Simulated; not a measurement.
## ZrN (Fm-3m): phonons and vibrational spectra

Aim: the vibrations of ZrN (Fm-3m), their spectra, and whether the structure is stable.

Method: DFT PBEsol, scalar-relativistic, plane waves, PAW.

### Step 1. The starting structure

Symmetry: Fm-3m, No. 225, cubic system. Conventional cell: a = 4.578 Å, b = 4.578 Å, c = 4.578 Å, α = 90.00°, β = 90.00°, γ = 90.00°. Nearest to Zr lie 6 N at 2.29 Å. N has 6 Zr at 2.29 Å nearest. Farther neighbours and most contacts between anions are not listed.

As a file:

```cif
data_structure
_symmetry_space_group_name_H-M 'Fm-3m'
_symmetry_Int_Tables_number 225
_cell_length_a 4.5780
_cell_length_b 4.5780
_cell_length_c 4.5780
_cell_angle_alpha 90.000
_cell_angle_beta 90.000
_cell_angle_gamma 90.000
_cell_volume 95.95
loop_
_atom_site_label
_atom_site_type_symbol
_atom_site_symmetry_multiplicity
_atom_site_Wyckoff_symbol
_atom_site_fract_x
_atom_site_fract_y
_atom_site_fract_z
_atom_site_occupancy
Zr1 Zr 4 b 0.50000 0.00000 0.00000 1
N1 N 4 a 0.00000 0.00000 0.00000 1
```

### Step 2. Bringing the structure to rest

The cell and atoms are relaxed, since residual forces and stress would shift the frequencies.

input.yaml reads:

```yaml
crystal:
  lattice:
    - [0.0, 2.289, 2.289]
    - [2.289, 0.0, 2.289]
    - [2.289, 2.289, 0.0]
  atoms:
    - { symbol: Zr, position: [0.5, 0.5, 0.5] }
    - { symbol: "N", position: [0.0, 0.0, 0.0] }
kpoints:
  mp_grid: { grid: [20, 20, 20] }
hamiltonian:
  xc: pbesol
scf:
  occupations: { method: gaussian, width: 0.1 }
output:
  forces: true
  stress: true
  eigenvalues: true
relax:
  adjacent_minimum: "off"
  f_tol: 0.005
  max_steps: 80
  cell: { stress_tol: 0.05 }
```

The run is started by

```
> dft run input.yaml --threads 4 --pin off --max-ram 7168MiB --backend cpu --events-out ev --progress --plain --runs-dir out
```

Numbers of over 12 decimals in the logs are rounded to 6 here.

The program printed:

```text
Engine: dft, x86_64-unknown-linux-gnu
Pseudopotentials: kind: paw
Pseudopotential: Zr, paw, valence charge 12, recommended cutoff 420 eV (normal), Zr.paw
Pseudopotential: N, paw, valence charge 5, recommended cutoff 420 eV (normal), N.paw
Functional definition: PBEsol
  exchange = pbesol_x
  correlation = pbesol_c
Crystal: 2 atoms, lattice volume = 23.987 Å³
Basis set: ecut = 420 eV, 459 PW (Γ), exchange–correlation on 48×48×48 points (8 copies of the dense FFT grid, shifted against one another)
Bands: 13, of which v1, the nominal top of the filled ones, is band 9 counted from 1 (8 counted from 0)
Symmetry: 48 space group operations
Space group: Fm-3m (ITA 225), of the structure as read, at distance tolerance 2.9e-5 Å
k-points: 256 of 8000
Non-local potential: Zr, projectors of the file, l = 0: 3, l = 1: 2, l = 2: 2, l = 3: 2
Non-local potential: N, projectors of the file, l = 0: 2, l = 1: 2, l = 2: 1
PAW form: soft (Blöchl's): semilocal exchange-correlation on the pseudo side does not see the compensation charge
PAW frozen core: Zr, regenerated for the run's functional, and the local potential with it (the file was generated under x = pbe(κ = 0.804, μ = 0.219515), c = pbe(β = 0.066725))
PAW frozen core: N, regenerated for the run's functional, and the local potential with it (the file was generated under x = pbe(κ = 0.804, μ = 0.219515), c = pbe(β = 0.066725))
PAW one-centre angular grid: Zr, 590 points (default); XC on 64 Gauss nodes
PAW one-centre angular grid: N, 110 points (default); XC on 64 Gauss nodes
Initial density: superposition of atomic densities (neutral atoms: chi_scale 0, normalization atom), corrected by the library's trained network
Initial wavefunctions: pseudopotential atomic-orbital guess
Functional: x = pbesol(κ = 0.804, μ = 0.123457), c = pbesol(β = 0.046)
SCF iter   1: F=—  HF=-4510.978702 eV  |F-HF|=—  |Δ(HF+E_count)|=         —  Δρ=1.17e-2  dr2=3.36e-2  ethr=1.77e-3  ⟨swp⟩=5.0  Hψ=16151  notcnv=0
preconditioner: auto → none  [metal: Δε(μ)=0.008 eV  Ē_g=18.827 eV  σ=0.100 eV  W_gap=0.04  n_scr=8 (ndim 8)  ℏωp=29.4 eV  f_vac=0.000  D(μ)=0.74/eV (n_scr^D=0)  sad-step TF]
SCF iter   2: F=—  HF=-4510.973123 eV  |F-HF|=—  |Δ(HF+E_count)|=   5.58e-3  Δρ=6.55e-3  dr2=1.17e-2  ethr=1.98e-4  ⟨swp⟩=1.0  Hψ=5376  notcnv=0
SCF iter   3: F=—  HF=-4510.970533 eV  |F-HF|=—  |Δ(HF+E_count)|=   2.59e-3  Δρ=6.42e-4  dr2=5.30e-5  ethr=6.88e-5  ⟨swp⟩=2.0  Hψ=4009  notcnv=0  defer=1
SCF iter   4: F=—  HF=-4510.970515 eV  |F-HF|=—  |Δ(HF+E_count)|=   1.80e-5  Δρ=8.88e-5  dr2=1.84e-6  ethr=3.12e-7  ⟨swp⟩=2.1  Hψ=5151  notcnv=0  defer=1
iter 5 did not close the SCF: its close was put off for the readings that it lacked (scf_convergence_deferred on its scf_iter line)
SCF iter   5: F=-4510.970515 eV  HF=-4510.970515 eV  |F-HF|=8.52e-9  |Δ(HF+E_count)|=   2.78e-7  Δρ=1.13e-5  dr2=1.74e-8  ethr=1.08e-8  ⟨swp⟩=2.7  Hψ=4999  notcnv=0  defer=1
SCF iter   6: F=-4510.970515 eV  HF=-4510.970515 eV  |F-HF|=3.00e-11  |Δ(HF+E_count)|=   3.98e-9  Δρ=1.08e-6  dr2=1.26e-10  ethr=1.02e-10  ⟨swp⟩=3.1  Hψ=11918  notcnv=0
SCF 1 converged in 6 iterations: F = -4510.970515 eV  dr2 = 1.26e-10
  greatest PAW one-centre occupation: 0.996 electrons in one spin orbital (limit 2), on the Zr atom at site 0 (counted from 0), in its partial waves of l = 0
relax step   1: F+E_penalty+E_count = -4510.97051516 eV  Δ(F+E_penalty+E_count) = +0.000e0 eV  max|allowed force component| = 7.560e-29 eV/Å  Δτ_max = 0.0000 Å  P = -4.406 GPa  Ω = 23.987 Å³  (6 SCF iters, dr2 threshold 1.00e-7 eV, accepted)
Crystal: 2 atoms, lattice volume = 23.330 Å³
Initial density: handed on by an earlier stage of this run
Initial wavefunctions: those handed on with the density
iter 1 solved again at ethr=2.56e-5 eV; its pass at ethr=3.10e-3 eV (dr2=4.36e-3 eV) is discarded
SCF iter   1: F=—  HF=-4510.976264 eV  |F-HF|=—  |Δ(HF+E_count)|=         —  Δρ=4.18e-3  dr2=4.41e-3  ethr=2.56e-5  ⟨swp⟩=1.0  Hψ=20918  notcnv=0
preconditioner: auto → none  [metal: Δε(μ)=0.020 eV  Ē_g=19.043 eV  σ=0.100 eV  W_gap=0.11  n_scr=8 (ndim 8)  ℏωp=29.8 eV  f_vac=0.000  D(μ)=0.74/eV (n_scr^D=0)]
SCF iter   2: F=—  HF=-4510.975308 eV  |F-HF|=—  |Δ(HF+E_count)|=   9.56e-4  Δρ=1.08e-3  dr2=3.63e-4  ethr=2.56e-5  ⟨swp⟩=2.1  Hψ=3871  notcnv=0
SCF iter   3: F=—  HF=-4510.975229 eV  |F-HF|=—  |Δ(HF+E_count)|=   7.94e-5  Δρ=1.82e-4  dr2=6.73e-6  ethr=2.13e-6  ⟨swp⟩=2.0  Hψ=3884  notcnv=0
SCF iter   4: F=—  HF=-4510.975228 eV  |F-HF|=—  |Δ(HF+E_count)|=   1.15e-6  Δρ=2.45e-5  dr2=6.26e-8  ethr=3.96e-8  ⟨swp⟩=2.2  Hψ=4209  notcnv=0
iter 5 did not close the SCF: its close was put off for the readings that it lacked (scf_convergence_deferred on its scf_iter line)
SCF iter   5: F=-4510.975228 eV  HF=-4510.975228 eV  |F-HF|=1.49e-10  |Δ(HF+E_count)|=   1.60e-8  Δρ=1.82e-6  dr2=2.31e-10  ethr=3.68e-10  ⟨swp⟩=2.1  Hψ=5088  notcnv=0
SCF iter   6: F=-4510.975228 eV  HF=-4510.975228 eV  |F-HF|=0.00e0  |Δ(HF+E_count)|=  1.46e-10  Δρ=1.82e-7  dr2=3.66e-12  ethr=1.36e-12  ⟨swp⟩=1.0  Hψ=9757  notcnv=0
SCF 2 converged in 6 iterations: F = -4510.975228 eV  dr2 = 3.66e-12
relax step   2: F+E_penalty+E_count = -4510.97522780 eV  Δ(F+E_penalty+E_count) = -4.713e-3 eV  max|allowed force component| = 1.150e-29 eV/Å  Δτ_max = 0.0000 Å  P = +3.065 GPa  Ω = 23.330 Å³  energy of the carried Pulay correction = +1.597e-3 eV  (6 SCF iters, dr2 threshold 2.00e-7 eV, accepted)
Crystal: 2 atoms, lattice volume = 23.595 Å³
iter 1 solved again at ethr=5.05e-6 eV; its pass at ethr=3.10e-3 eV (dr2=8.59e-4 eV) is discarded
SCF iter   1: F=—  HF=-4510.977206 eV  |F-HF|=—  |Δ(HF+E_count)|=         —  Δρ=1.75e-3  dr2=7.87e-4  ethr=5.05e-6  ⟨swp⟩=1.1  Hψ=18379  notcnv=0
preconditioner: auto → none  [metal: Δε(μ)=0.010 eV  Ē_g=18.956 eV  σ=0.100 eV  W_gap=0.05  n_scr=8 (ndim 8)  ℏωp=29.6 eV  f_vac=0.000  D(μ)=0.74/eV (n_scr^D=0)]
SCF iter   2: F=—  HF=-4510.977038 eV  |F-HF|=—  |Δ(HF+E_count)|=   1.68e-4  Δρ=4.54e-4  dr2=6.52e-5  ethr=4.63e-6  ⟨swp⟩=2.1  Hψ=3883  notcnv=0
SCF iter   3: F=—  HF=-4510.977022 eV  |F-HF|=—  |Δ(HF+E_count)|=   1.60e-5  Δρ=7.64e-5  dr2=1.25e-6  ethr=3.84e-7  ⟨swp⟩=2.0  Hψ=3842  notcnv=0
iter 4 did not close the SCF: its close was put off for the readings that it lacked (scf_convergence_deferred on its scf_iter line)
SCF iter   4: F=-4510.977022 eV  HF=-4510.977022 eV  |F-HF|=1.06e-9  |Δ(HF+E_count)|=   1.61e-7  Δρ=1.08e-5  dr2=1.27e-8  ethr=7.37e-9  ⟨swp⟩=2.2  Hψ=4171  notcnv=0
iter 5 did not close the SCF: its close was put off for the readings that it lacked (scf_convergence_deferred on its scf_iter line)
SCF iter   5: F=-4510.977022 eV  HF=-4510.977022 eV  |F-HF|=2.36e-11  |Δ(HF+E_count)|=   2.67e-9  Δρ=8.27e-7  dr2=4.57e-11  ethr=7.50e-11  ⟨swp⟩=2.6  Hψ=5390  notcnv=0
SCF iter   6: F=-4510.977022 eV  HF=-4510.977022 eV  |F-HF|=0.00e0  |Δ(HF+E_count)|=  2.46e-11  Δρ=8.28e-8  dr2=6.11e-13  ethr=1.00e-12  ⟨swp⟩=1.0  Hψ=7748  notcnv=0
SCF 3 converged in 6 iterations: F = -4510.977022 eV  dr2 = 6.11e-13
relax step   3: F+E_penalty+E_count = -4510.97702174 eV  Δ(F+E_penalty+E_count) = -1.794e-3 eV  max|allowed force component| = 1.081e-29 eV/Å  Δτ_max = 0.0000 Å  P = -0.080 GPa  Ω = 23.595 Å³  energy of the carried Pulay correction = +9.470e-4 eV  (6 SCF iters, dr2 threshold 2.00e-7 eV, accepted)
[...]
relax step   4: F+E_penalty+E_count = -4510.97704010 eV  Δ(F+E_penalty+E_count) = -1.837e-5 eV  max|allowed force component| = 9.664e-30 eV/Å  Δτ_max = 0.0000 Å  P = -0.001 GPa  Ω = 23.588 Å³  energy of the carried Pulay correction = +9.636e-4 eV  (7 SCF iters, dr2 threshold 1.60e-8 eV, accepted)
[...]
relax step   5: F+E_penalty+E_count = -4510.97617311 eV  Δ(F+E_penalty+E_count) = +8.670e-4 eV  max|allowed force component| = 3.008e-30 eV/Å  Δτ_max = 0.0000 Å  P = -0.059 GPa  Ω = 23.588 Å³  stress off target by 5.89e-2 GPa  SCF on the basis re-selected at this cell (its energy is not comparable with the rows above)  (8 SCF iters)
[...]
relax step   6: F+E_penalty+E_count = -4510.97618649 eV  Δ(F+E_penalty+E_count) = -1.338e-5 eV  max|allowed force component| = 5.417e-29 eV/Å  Δτ_max = 0.0000 Å  P = -0.000 GPa  Ω = 23.583 Å³  energy of the carried Pulay correction = +1.244e-5 eV  (7 SCF iters, dr2 threshold 8.69e-9 eV, accepted)
iter 1 solved again at ethr=2.95e-8 eV; its pass at ethr=3.10e-3 eV (dr2=5.02e-6 eV) is discarded
SCF iter   1: F=—  HF=-4510.976169 eV  |F-HF|=—  |Δ(HF+E_count)|=         —  Δρ=1.56e-6  dr2=1.15e-10  ethr=2.95e-8  ⟨swp⟩=3.4  Hψ=26868  notcnv=0
eigensolver tolerance schedule: the retry pair's looser diagonalisation over-reported the residual by 43486.97 of it (diagonalisation noise at 0.71 of the residual, at the tolerance the schedule requests for it); recorded, not acted on — ethr = c·dr2/N_el stays at c = 1.0e-1
SCF iter   2: F=—  HF=-4510.976169 eV  |F-HF|=—  |Δ(HF+E_count)|=   5.17e-7  Δρ=7.30e-7  dr2=1.43e-11  ethr=1.00e-12  ⟨swp⟩=2.7  Hψ=6570  notcnv=0
iter 3 did not close the SCF: its close was put off for the readings that it lacked (scf_convergence_deferred on its scf_iter line)
SCF iter   3: F=-4510.976169 eV  HF=-4510.976169 eV  |F-HF|=2.73e-12  |Δ(HF+E_count)|=  3.18e-11  Δρ=1.97e-7  dr2=1.02e-12  ethr=1.00e-12  ⟨swp⟩=1.0  Hψ=3328  notcnv=0
iter 4 did not close the SCF: its close was put off for the readings that it lacked (scf_convergence_deferred on its scf_iter line)
SCF iter   4: F=-4510.976169 eV  HF=-4510.976169 eV  |F-HF|=0.00e0  |Δ(HF+E_count)|=  1.82e-12  Δρ=1.11e-8  dr2=1.87e-14  ethr=1.00e-12  ⟨swp⟩=1.0  Hψ=3328  notcnv=0
iter 5 did not close the SCF: its close was put off for the readings that it lacked (scf_convergence_deferred on its scf_iter line)
SCF iter   5: F=-4510.976169 eV  HF=-4510.976169 eV  |F-HF|=1.82e-12  |Δ(HF+E_count)|=  9.09e-13  Δρ=3.79e-9  dr2=2.25e-15  ethr=1.00e-12  ⟨swp⟩=1.0  Hψ=3328  notcnv=0
iter 6 did not close the SCF: its close was put off for the readings that it lacked (scf_convergence_deferred on its scf_iter line)
SCF iter   6: F=-4510.976169 eV  HF=-4510.976169 eV  |F-HF|=1.82e-12  |Δ(HF+E_count)|=  9.09e-13  Δρ=5.03e-10  dr2=2.13e-17  ethr=1.00e-12  ⟨swp⟩=1.0  Hψ=3328  notcnv=0
SCF iter   7: F=-4510.976169 eV  HF=-4510.976169 eV  |F-HF|=9.09e-13  |Δ(HF+E_count)|=  1.82e-12  Δρ=8.45e-11  dr2=1.38e-18  ethr=1.00e-12  ⟨swp⟩=1.8  Hψ=8260  notcnv=0
SCF 7 converged in 7 iterations: F = -4510.976169 eV  dr2 = 1.38e-18
relax step   7: F+E_penalty+E_count = -4510.97616871 eV  Δ(F+E_penalty+E_count) = +1.779e-5 eV  max|allowed force component| = 6.653e-29 eV/Å  Δτ_max = 0.0000 Å  P = -0.001 GPa  Ω = 23.583 Å³  stress off target by 6.50e-4 GPa  SCF on the basis re-selected at this cell (its energy is not comparable with the rows above)  (7 SCF iters)
basis re-selected at this cell: Δ(F+E_penalty+E_count) = +1.779e-5 eV, ΔP = -0.000 GPa vs the last step (what re-selecting the basis moved, of the pressure what is left beyond the Pulay correction that the steps carried, after the strain that the cell walked since its last selection, with what the two solves' SCF thresholds leave and, on support functions, any second-order correction that the steps lacked; it is no m [...]
SCF converged after 7 iterations
Free energy (F): -4510.976169 eV
Harris-Foulkes:  -4510.976169 eV  (|F-HF|=9.09e-13)
Internal energy: -4510.972470 eV  (E = F + TS)
E sigma→0 (E₀):  -4510.974319 eV
Entropy (-TS):   -0.003699 eV (-1.849 meV/atom)
Fermi energy:    17.964392 eV
--- Per-component energies (eV) ---
  E_band       = -20.704988
  E_kinetic    = 468.196362
  E_local      = -610.643742  (includes V_loc(G=0)·N_el)
  E_nonlocal   = 124.924582
  E_hartree    = 183.324353
  E_xc         = -222.833785
  E_vxc        = -270.163813  (∫ρ·V_xc dr)
  E_paw        = -3021.800847  (= ΣΔE_a)
  E_vpaw       = -99.667196  (= ΣTr[D̂ρ^β])
  E_aug_tail   = 0.000115  (compensation charges beyond the density's cutoff)
  E_ewald      = -1432.333325
  E_core_change = 0.193819  (= ΣΔE_core)
  E_smearing   = -0.003699  (= −TS)
  E_closure    = 0.000000  (closes the sum)
  Σ components = -4510.976169   (vs F -4510.976169, Δ=0.00e0)
--- Forces (eV/Å), atoms counted from 1 ---
  atom   1  Zr     0.00000000    -0.00000000    -0.00000000
  atom   2  N     -0.00000000     0.00000000     0.00000000
  max |Σ_I F_I| component: 1.19e-28 eV/Å
--- Stress (GPa, compression-positive) ---
       -0.000650      -0.000000      -0.000000
       -0.000000      -0.000650       0.000000
       -0.000000      -0.000000      -0.000650
  P = ⅓ Tr σ = -0.0006 GPa (-0.006 kbar)
--- Band table (eV; the first three rows and the last of 256) ---
  k-point 0: bands = [... 5 lower, 15.2688, 15.2688, 15.2688, 17.5050, 17.5050, 17.5050, 19.5537, 19.5537]
  k-point 1: bands = [... 5 lower, 15.0325, 15.1060, 15.1060, 17.5878, 17.5878, 17.5935, 19.7540, 19.7540]
  k-point 2: bands = [... 5 lower, 14.4573, 14.7074, 14.7074, 17.7783, 17.8069, 17.8069, 20.2898, 20.2898]
  k-point 255: bands = [... 5 lower, 12.4105, 13.1667, 13.1667, 18.9815, 18.9815, 22.6673, 22.7809, 24.0533]
--- Relaxed structure (5 steps of the walk, 5 accepted, 2 SCFs on fresh bases) ---
  F+E_penalty+E_count = -4510.97616871 eV   max|allowed force component| = 6.653e-29 eV/Å   (the final SCF, on the basis selected at the relaxed cell)
  cell:  # Å, volume = 23.5828 Å³
    - [0, 2.276086, 2.276086]
    - [2.276086, 0, 2.276086]
    - [2.276086, 2.276086, 0]
  atoms:
    - { symbol: Zr, position: [0.500000, 0.500000, 0.500000] }
    - { symbol: N, position: [0, 0, 0] }
```

It took 15 s on 4 threads of Intel Xeon at 2.70GHz, shared host; peak memory 0.44 GiB; 49 s of CPU time.

This run has no spin polarisation although its electron count is odd.

The steps of the relaxation:

| step | energy less that of the first step (eV) | largest force component (eV/Å) | pressure (GPa) | volume (Å³) |
| --- | --- | --- | --- | --- |
| 1 | 0.0000 | 0.0000 | -4.41 | 23.99 |
| 2 | -0.0047 | 0.0000 | 3.06 | 23.33 |
| 3 | -0.0065 | 0.0000 | -0.08 | 23.59 |
| 4 | -0.0065 | 0.0000 | 0.00 | 23.59 |
| 5* | -0.0057 | 0.0000 | -0.06 | 23.59 |
| 6 | -0.0057 | 0.0000 | 0.00 | 23.58 |
| 7* | -0.0057 | 0.0000 | 0.00 | 23.58 |

Relaxation steps marked * repeat the geometry before them on a plane-wave basis chosen anew for their cell, so energy and pressure can jump there.

Forces are held to the 48 operations that the run works with; a distortion that breaks them can't arise in this run.

| conventional cell, symmetrised | before | after | change |
| --- | --- | --- | --- |
| a (Å) | 4.578 | 4.552 | -0.6 % |
| b (Å) | 4.578 | 4.552 | -0.6 % |
| c (Å) | 4.578 | 4.552 | -0.6 % |
| volume (Å³/atom) | 11.99 | 11.79 | -1.7 % |

The relaxed structure:

```cif
data_structure
_symmetry_space_group_name_H-M 'P 1'
_symmetry_Int_Tables_number 1
_cell_length_a 3.2189
_cell_length_b 3.2189
_cell_length_c 3.2189
_cell_angle_alpha 60.000
_cell_angle_beta 60.000
_cell_angle_gamma 60.000
_cell_volume 23.58
loop_
_atom_site_label
_atom_site_type_symbol
_atom_site_fract_x
_atom_site_fract_y
_atom_site_fract_z
_atom_site_occupancy
Zr1 Zr 0.50000 0.50000 0.50000 1
N2 N 0.00000 0.00000 0.00000 1
```

This step gave:

| Quantity | Value |
| --- | --- |
| pressure | -6.50e-4 GPa |
| volume per atom | 11.79 Å³ |
| gap on the k-mesh | 0 eV |

In this step the volume went from 11.99 to 11.79 Å³/atom.

### Step 3. Tight relaxation

Phonons need a cell at rest on their own settings, so the relaxation is repeated with tight tolerances on forces and stress, using the mesh and the filling of the phonon run that follows.

input.yaml, the sections that differ from step 2:

```yaml
crystal:
  lattice:
    - [0.0, 2.276086418, 2.276086418]
    - [2.276086418, 0.0, 2.276086418]
    - [2.276086418, 2.276086418, 0.0]
  atoms:
    - { symbol: Zr, position: [0.5, 0.5, 0.5] }
    - { symbol: "N", position: [0.0, 0.0, 0.0] }
scf:
  occupations: { method: methfessel_paxton, width: 0.2 }
relax:
  adjacent_minimum: "off"
  f_tol: 0.001
  max_steps: 60
  cell: { stress_tol: 0.01 }
# kpoints, hamiltonian, output: as in step 2
```

The program printed:

```text
[...]
Crystal: 2 atoms, lattice volume = 23.583 Å³
Basis set: ecut = 420 eV, 459 PW (Γ), exchange–correlation on 48×48×48 points (8 copies of the dense FFT grid, shifted against one another)
Bands: 13, of which v1, the nominal top of the filled ones, is band 9 counted from 1 (8 counted from 0)
Symmetry: 48 space group operations
[...]
k-points: 256 of 8000
[...]
k-point 255: bands = [... 5 lower, 12.4119, 13.1684, 13.1684, 18.9834, 18.9834, 22.6696, 22.7834, 24.0558]
--- Relaxed structure (2 steps of the walk, 2 accepted, 1 SCFs on fresh bases) ---
[...]
cell:  # Å, volume = 23.5806 Å³
    - [0, 2.276015, 2.276015]
    - [2.276015, 0, 2.276015]
    - [2.276015, 2.276015, 0]
  atoms:
    - { symbol: Zr, position: [0.5, 0.5, 0.5] }
    - { symbol: N, position: [0, 0, 0] }
[key lines of the parts left out:]
SCF converged after 4 iterations
Free energy (F): -4510.974593 eV
Fermi energy:    17.957834 eV
P = ⅓ Tr σ = 0.0093 GPa (0.093 kbar)
```

Elapsed: 5.3 s, on 4 threads; peak memory 0.44 GiB.

Little changed from the start: no atom moved by 0.005 Å and no cell edge by 0.1 %.

This step gave:

* pressure: 0.009324 GPa

The forces vanish by symmetry and the pressure is 0.009 GPa, within the tolerances set. The cell now holds 11.79 Å³/atom.

(Part 1 of 2 ends here.)

[Logs are printed without paths, hosts, clocks, repeated set-up lines and the standing remarks that a program may print on its own settings, such as how far it seeks lower states.]

[Hosts, paths, dates, database ids (printed as entryN), source tags and the programs' standing remarks are cut or masked in the printed files.]
